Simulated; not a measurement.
# A failed many-body run on RbCaH3 (Pm-3m)

A first try at the G0W0 gap of RbCaH3 (Pm-3m), what the program said, and an input that works.

Program: an electronic-structure code. Level of theory: G0W0 on PBE, plane waves, PAW. Results are calculated unless marked as measured.

## (1) Starting point

The structure is cubic, space group Pm-3m (No. 221). Conventional cell: a = 4.547 Å, b = 4.547 Å, c = 4.547 Å, α = 90.00°, β = 90.00°, γ = 90.00°. Nearest to Rb lie 12 H at 3.22 Å. Nearest to Ca lie 6 H at 2.27 Å. Nearest to H lie 2 Ca at 2.27 Å and 8 H at 3.22 Å and 4 Rb at 3.22 Å. Farther neighbours are not listed.

The cell and positions come from the Crystallography Open Database and are kept as given unless a step says otherwise. The default PAW set here is soft_2. Its files were made with PBE.

## (2) First try

input.yaml reads:

```yaml
crystal:
  lattice:
    - [4.547, 0.0, 0.0]
    - [0.0, 4.547, 0.0]
    - [0.0, 0.0, 4.547]
  atoms:
    - { symbol: Rb, position: [0.0, 0.0, 0.0] }
    - { symbol: Ca, position: [0.5, 0.5, 0.5] }
    - { symbol: H, position: [0.0, 0.5, 0.5] }
    - { symbol: H, position: [0.5, 0.0, 0.5] }
    - { symbol: H, position: [0.5, 0.5, 0.0] }
kpoints:
  mp_grid: { grid: [2, 2, 2] }
hamiltonian:
  xc: pbe
scf:
  occupations: { method: fixed }
gw:
  n_empty_bands: 99
  ecut_chi: 60
  qp_bands: [v2, c2]
  qp_kpoints: band_edges
  screening: { model: contour_deformation }
  ENCUTGW: 1
```

Started as:

```bash
$ dft run input.yaml --threads 3 --pin off --max-ram 64512MiB --backend cuda --events-out ev --progress --plain --runs-dir out --devices 1 --max-vram 24GiB  # rebuilt from the run's record
```

Numbers of over 12 decimals in the logs are rounded to 6 here.

Log:

```text
Error: YAML parse error: error: line 24 column 3: unknown field `ENCUTGW`, expected one of n_empty_bands, n_guard_bands, ecut_chi, ecutfock_ratio, q_mesh, qp_bands, qp_kpoints, plasmon_pole_fit_frequency, screening, pair_densities, static_remainder, bse
  --> <input>:24:3
   |
22 |   qp_kpoints: band_edges
23 |   screening: { model: contour_deformation }
24 |   ENCUTGW: 1
   |   ^ unknown field `ENCUTGW`, expected one of n_empty_bands, n_guard_bands, ecut_chi, ecutfock_ratio, q_mesh, qp_bands, qp_kpoints, plasmon_pole_fit_frequency, screening, pair_densities, static_remainder, bse
```

Run time: 0.02 s. Hardware: 3 threads of AMD EPYC 7R13 (Zen 3), shared host; peak memory 0.06 GiB.

Q: What is the fault?

The program refused the input before any cycle.

The program's message: “Error: YAML parse error: error: line 24 column 3: unknown field `ENCUTGW`, expected one of n_empty_bands, n_guard_bands, ecut_chi, ecutfock_ratio, q_mesh, qp_bands, qp_kpoints, plasmon_pole_fit_freque …”

The fault: a keyword of another program. The key belongs to another code's input; here the screening cutoff is gw.ecut_chi and the count of bands gw.n_empty_bands.

## (3) A better input

Now the one-shot GW correction: screening in the RPA, then the self-energy of the levels asked for.

input.yaml, the sections that differ from step 2:

```yaml
kpoints:
  mp_grid: { grid: [4, 4, 4] }
gw:
  n_empty_bands: 213
  ecut_chi: 100.0
  qp_bands: [v2, c2]
  qp_kpoints: band_edges
  screening: { model: contour_deformation }
# crystal, hamiltonian, scf: as in step 2
```

Log:

```text
GPUs: using 1 of 1 available (devices: 1).
[...]
device memory: the entry about to start is reckoned to put 0.6 GiB on a device that reports 72.8 GiB free (of which the cap on the GPU budget leaves the run 24.0 GiB)
GPU FFT provider: cuFFT
GPU libraries: cuBLAS 13.8.2, cuFFT 12.4.0, cuSOLVER 12.3.4
Crystal: 5 atoms, lattice volume = 94.010 Å³
Basis set: ecut = 420 eV, 1839 PW (Γ)
Bands: 16, of which v1, the nominal top of the filled ones, is band 11 counted from 1 (10 counted from 0)
Symmetry: 48 space group operations
[...]
k-points: 10 of 64
[...]
GPU buffer pool allocated for 32768 grid points (all kernels)
GPU transforms: local potential and band sums: pruned to the plane-wave sphere, on 32×32×32
[...]
SCF iter   1: F=—  HF=-5133.748724 eV  |F-HF|=—  |Δ(HF+E_count)|=         —  Δρ=9.19e-4  dr2=1.05e-3  ethr=1.77e-3  ⟨swp⟩=4.8  Hψ=767  notcnv=0  defer=21
[...]
0    12      8.1863    -6.6449    -5.2676   -13.8425  0.7646    10.2254    10.1163  root ?
     0    13      8.1863    -6.6449    -5.2676   -13.8425  0.7646    10.2254    10.1163  root ?
     1    10      1.6529   -14.5259     2.2491   -10.8435  0.7581     0.1729     0.2196  root
     1    11      1.7527   -14.5780     2.1935   -11.0183  0.7563     0.3451     0.3865  root
     1    12      7.9183    -6.3700    -5.0737   -13.2742  0.7698     9.8427     9.7488  root
     1    13      7.9183    -6.3700    -5.0737   -13.2742  0.7698     9.8427     9.7488  root
     2    10      1.3369   -13.9928     2.3010   -10.1654  0.7602    -0.2472    -0.1895  root
     2    11      1.8692   -14.7181     2.1693   -11.1954  0.7569     0.4764     0.5158  root
[...]
9    10      1.8078   -14.4735     2.2866   -10.6545  0.7620     0.2234     0.2753  root
     9    11      1.8078   -14.4735     2.2866   -10.6545  0.7620     0.2234     0.2753  root
     9    12      6.5215    -5.4440    -4.0632   -10.7956  0.7987     7.8414     7.8100  root
     9    13      6.5215    -5.4440    -4.0632   -10.7956  0.7987     7.8414     7.8100  root
[key lines of the parts left out:]
SCF converged after 6 iterations
Free energy (F): -5133.749242 eV
Fermi energy:    1.989825 eV
```

The job ended after 8.7 s (1 × NVIDIA H100 80GB HBM3 (shared by 3 runs) with 3 threads; peak memory 1.2 GiB).

In the SCF lines HF is the Harris–Foulkes energy and dr2 the Hartree energy of the density residual, in eV; the loop may stop once dr2 is under the threshold and the program's other checks hold. Hψ counts applications of the Hamiltonian.

This step gave:

| Item | Value |
| --- | --- |
| bands summed | 224 |
| RPA ε∞ on this mesh (eigenvalues) | 2.878, 2.878, 2.878 |
| plane waves in the screening matrix | 203 |
| q-points in the mesh | 64 |
| G0W0 gap on the mesh | 5.658 eV |
| k of the valence top | 0, 0, -0.5 |
| k of the conduction bottom | 0, -0.5, -0.5 |
| starting gap on the mesh | 3.281 eV |
| Z at the valence top | 0.7569 |
| Z at the conduction bottom | 0.8189 |
| least direct G0W0 gap on the computed points | 5.705 eV |

The gap on the mesh goes from 3.28 eV to 5.66 eV, a correction of +2.38 eV, though a band edge has moved to another state.

## (4) Summary of results

| Item | Value |
| --- | --- |
| first try | refused after 0.02 s |
| better run | G0W0 gap on the mesh 5.66 eV (4×4×4 mesh, 213 empty bands, screening to 100 eV) |

What this shows: The second run differs in: mesh, empty bands, screening cutoff (eV) and ENCUTGW. Bands and cutoff are finite, so the gap is not at the basis limit. The miss can reach some tenths of an eV and take either sign; the mesh is an error of its own. This is the ideal cubic cell; many perovskites, halides above all, are cubic only on average, and local tilts or off-centring can widen the gap. The many-body steps are scalar-relativistic: spin-orbit coupling is not in them.

[Paths, hosts, dates, memory and timing lines, banners, echoed tables and standing remarks are left out of the program output.]

[Logs are printed without paths, hosts, clocks, repeated set-up lines and the standing remarks that a program may print on its own settings, such as how far it seeks lower states.]

[Runs of the session that timed out or met a known fault of the program may be left out.]

[Cells called generated may have been cut or substituted from an entry of the Crystallography Open Database or the Materials Project.]

[Hosts, paths, dates, database ids (printed as entryN), source tags and the programs' standing remarks are cut or masked in the printed files.]
